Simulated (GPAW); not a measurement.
**Energy-loss spectra of SnTe at finite momentum**

Wanted: the plasmon energy of SnTe and how it moves with q. The cell comes from an older database entry, whose edges can differ from later determinations, mostly by under a per cent.

Method: DFT, PBE, plane-wave PAW (GPAW data sets), scalar-relativistic, RPA, finite momentum transfer, in GPAW 26.7.0.

The database entry behind the starting cell differs from later determinations by our own check (about 0.3 % short), so it need not match the best structure at ambient conditions.

## Step 1: The starting structure

It takes space group Fm-3m (No. 225, cubic). Conventional cell: a = 6.302 Å, b = 6.302 Å, c = 6.302 Å, α = 90.00°, β = 90.00°, γ = 90.00°. Nearest to Te lie 6 Sn at 3.15 Å. Sn has 6 Te at 3.15 Å nearest. Farther neighbours and most contacts between anions are not listed.

As a file:

```xyz
2
Lattice="0.0000 3.1509 3.1509 3.1509 0.0000 3.1509 3.1509 3.1509 0.0000" Properties=species:S:1:pos:R:3 pbc="T T T"
Te    3.1509    3.1509    3.1509
Sn    0.0000    0.0000    0.0000
```

## Step 2: Bands for the response

The response needs many more empty bands than the density does.

This step: DFT, PBE, plane-wave PAW (GPAW data sets), scalar-relativistic, bands at fixed density (GPAW 26.7.0).

The input, nscf.py:

```python
from ase.dft.bandgap import bandgap
from gpaw import GPAW, FermiDirac

calc = GPAW('gs.gpw').fixed_density(kpts={'size': (10, 10, 10), 'gamma': True}, nbands=62, convergence={'bands': 56},
                                    occupations=FermiDirac(0.05), txt='nscf.txt')
print('gap (eV)', bandgap(calc, output=None)[0])
print('direct gap (eV)', bandgap(calc, direct=True, output=None)[0])
print('top band over the Fermi level (eV)', min(calc.get_eigenvalues(kpt=k)[55] for k in range(len(calc.get_ibz_k_points()))) - calc.get_fermi_level())
calc.write('full.gpw', mode='all')
```

Launch:

```bash
> OMP_NUM_THREADS=1 python nscf.py
```

Numbers of over 12 decimals in the logs are rounded to 6 here.

The log of the run:

```text
Diagonalizing LCAO Hamiltonian
Converting LCAO to pw mode
convergence criteria:
- Maximum integral of absolute [eigenst]ate change: 4e-08 eV^2 / valence electron
maximum number of iterations: 150

SCF iterations
|iter     |      energy | eigst |  dens |
|iter:   1||             | +3.92 |       |
|iter:   2||             | +2.66 |       |
|iter:   3||             | +1.59 |       |
[...]
|iter:  14||             | -6.85 |       |
|iter:  15||             | -7.18 |       |
|iter:  16||             | -7.48c|       |
SCF steps: 16
  __  _  _
 | _ |_)|_||  |
 |__||  | ||/\| - 26.7.0

Versions:
  Python: 3.12.14
  ASE:    3.29.0
  Numpy:  2.5.5
  Scipy:  1.18.1
  Libxc:  7.0.0

Input parameters:
  mode=PW(ecut=500.0),
  convergence={'bands': 56},
  gpts=array([24, 24, 24]),
  kpts=MonkhorstPack(size=(10, 10, 10), gamma=True),
  maxiter=150,
  nbands=62,
  occupations=Occupations(name='fermi-dirac', width=0.05, fixmagmom=False),
  parallel={},
  xc=XC(name='PBE')

--- standard output ---
gap (eV) 0.106524
direct gap (eV) 0.106524
top band over the Fermi level (eV) 34.764678
```

Wall time 2.3 min (1 thread of Arm Neoverse V1, shared host); peak memory 0.24 GiB.

## Step 3: Loss at finite momentum

At finite momentum transfer the loss function −Im 1/ε shows plasmons and single-particle transitions.

This step: DFT, PBE, plane-wave PAW (GPAW data sets), scalar-relativistic, RPA, finite momentum transfer (GPAW 26.7.0).

The input, eels.py:

```python
import numpy as np
from gpaw.response.df import DielectricFunction

df = DielectricFunction('full.gpw', frequencies={'type': 'nonlinear', 'domega0': 0.03, 'omega2': 8},
                        ecut=50,
                        eta=0.15,
                        nbands=56,
                        txt='df.txt')
for i, q_c in enumerate([[0.1000000000, 0.0000000000, 0.0000000000], [0.2000000000, 0.0000000000, 0.0000000000], [0.3000000000, 0.0000000000, 0.0000000000], [0.4000000000, 0.0000000000, 0.0000000000]]):
    df.get_eels_spectrum(xc='RPA', q_c=np.array(q_c), filename=f'eels_{i}.csv')
```

Launch:

```bash
> OMP_NUM_THREADS=1 python eels.py
```

The log of the run:

```text
Using integrator: PointIntegrator
NonLinearFrequencyDescriptor(from 0.000 to 64.253 eV, 496 points)
Nonperiodic BCs:  [False False False]
Using integrator: PointIntegrator
NonLinearFrequencyDescriptor(from 0.000 to 64.253 eV, 496 points)
Nonperiodic BCs:  [False False False]
Using integrator: PointIntegrator

Calculating chi0 body with:
    Ground state adapter containing:
    Number of spins: 1
    Number of kpoints: 1000
    Number of irreducible kpoints: 47
    Number of completely occupied states: 9
    Number of partially occupied states: 13

    Linear response parametrization:
    q_c: [0.1, 0.0, 0.0]
    Number of frequency points: 496
    Planewave cutoff: 50.0
    Number of bands: 56
    Number of planewaves: 58
    Broadening (eta): 0.15

Integrating chi0 body.

Symmetries of q_c:
    Direct symmetries (Uq -> q): 6
    Indirect symmetries (TUq -> q): 0
In total 6 allowed symmetries.

220 groups of equivalent kpoints. 78.0% reduction.

Integral kind: spectral function
```

Wall time 2.5 min (1 thread); peak memory 0.31 GiB.

Numbers from this step:

| Property | Result |
| --- | --- |
| centre of weight of the strongest loss peak in the window | 14.81 eV |

The momentum lies along (-0.58, 0.58, 0.58); shown as far as the bands summed reach, 35 eV; sum at mesh points, not converged in k. Loss function −Im 1/ε(q,E) against energy loss; read off at these points:

| energy loss (eV) | q = 0.17 Å⁻¹ | q = 0.35 Å⁻¹ | q = 0.52 Å⁻¹ | q = 0.69 Å⁻¹ |
| --- | --- | --- | --- | --- |
| 0.0 | 0 | 0 | 0 | 0 |
| 2.0 | 0.0186 | 0.0175 | 0.0151 | 0.0160 |
| 4.0 | 0.0646 | 0.0429 | 0.0468 | 0.0518 |
| 6.0 | 0.282 | 0.174 | 0.100 | 0.0969 |
| 8.0 | 0.253 | 0.383 | 0.471 | 0.445 |
| 10.0 | 0.442 | 0.442 | 0.402 | 0.530 |
| 12.0 | 0.921 | 0.858 | 0.687 | 0.588 |
| 14.0 | 2.67 | 1.90 | 1.47 | 1.04 |
| 14.8 | 3.17 | 2.82 | 2.00 | 1.33 |
| 15.2 | 2.89 | 2.88 | 2.14 | 1.48 |
| 15.6 | 2.38 | 2.44 | 2.28 | 1.71 |
| 16.0 | 1.98 | 2.15 | 2.10 | 1.73 |
| 17.1 | 1.49 | 1.75 | 1.97 | 1.83 |
| 18.0 | 1.35 | 1.29 | 1.48 | 1.55 |
| 20.0 | 0.592 | 0.707 | 0.968 | 1.29 |
| 22.0 | 0.408 | 0.496 | 0.655 | 0.849 |
| 24.0 | 0.508 | 0.528 | 0.533 | 0.567 |
| 26.0 | 0.407 | 0.381 | 0.382 | 0.388 |
| 28.0 | 0.261 | 0.251 | 0.234 | 0.249 |
| 30.0 | 0.150 | 0.154 | 0.149 | 0.155 |
| 32.0 | 0.160 | 0.164 | 0.175 | 0.175 |
| 34.0 | 0.122 | 0.128 | 0.129 | 0.133 |

The loss function −Im 1/ε(q,E) (q = 0.17 Å⁻¹) has its highest peak at 14.8 eV.

## Step 4: Summary of results

```
centre of weight of the strongest loss peak in the window (loss at finite momentum, q = 0.17 per Å) : 14.8 eV
```

**Reading.** At q = 0.17 Å⁻¹ the loss function has distinct maxima near 14.8 eV and 23.1 eV. Loss at finite momentum: the centre of weight of the main loss peak, taken over the points above half height, moves from 14.8 eV at q = 0.17 Å⁻¹ to 17.3 eV at 0.69 Å⁻¹. Heights and fine structure depend on the k-mesh and the broadening typed. Spin-orbit coupling is left out although heavy atoms are present. The window ends at 35 eV, and stronger loss can lie above it. 

[Machine, clock and banner lines and Python warnings are left out of the logs.]

[Logs are printed without paths, hosts, clocks, repeated set-up lines and the standing remarks that a program may print on its own settings, such as how far it seeks lower states.]

[Hosts, paths, dates, database ids (printed as entryN), source tags and the programs' standing remarks are cut or masked in the printed files.]
